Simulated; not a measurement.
Rows from a G0W0 calculation on SiO2 (I2_12_12_1) (G0W0 on LDA, plane waves, PAW; PAW set soft_1; 4×4×4 mesh, 590 empty bands, screening to 150 eV, PAW set soft_1 files), in eV. Spin-orbit coupling is left out.

| row | k | band | start | Σx | Σc at the solution | Vxc |
| --- | --- | --- | --- | --- | --- | --- |
| A | (0.000, 0.000, -0.500) | v1 | 2.735 | -26.760 | 4.265 | -20.942 |
| B | (0.000, 0.000, -0.500) | c2 | 11.070 | -8.629 | -4.293 | -14.844 |
| C | Γ | v1 | 2.688 | -26.567 | 4.234 | -20.764 |
| D | (0.000, 0.000, -0.500) | c1 | 11.026 | -8.830 | -4.312 | -15.084 |
| E | Γ | c2 | 10.274 | -6.169 | -3.930 | -11.726 |
| F | Γ | c1 | 8.136 | -8.953 | -3.687 | -14.185 |

Question: Work out each quasiparticle level and how far it moved.

The quasiparticle equation reads E = start + Σx + Σc(E) − Vxc.

| row | E (eV) | shift (eV) |
| --- | --- | --- |
| A | 1.181 | −1.554 |
| B | 12.992 | +1.922 |
| C | 1.119 | −1.569 |
| D | 12.968 | +1.942 |
| E | 11.901 | +1.627 |
| F | 9.681 | +1.545 |

The gap over the computed points goes from 5.40 eV to 8.50 eV.

Limits: not at the basis limit.

Cost of the run (G0W0, LDA, SiO2, 12 atoms, k-mesh 4×4×4, cutoff 420 eV, 590 empty bands, screening cutoff 150 eV, contour deformation): 1.9 min of wall time on 1 × NVIDIA H100 80GB HBM3 (shared by up to 3 runs) with 4 threads of AMD EPYC 7R13 (Zen 3), shared host.

[Runs of the session that timed out or met a known fault of the program may be left out.]

[Cells called generated may have been cut or substituted from an entry of the Crystallography Open Database or the Materials Project.]

[Hosts, paths, dates, database ids (printed as entryN), source tags and the programs' standing remarks are cut or masked in the printed files.]
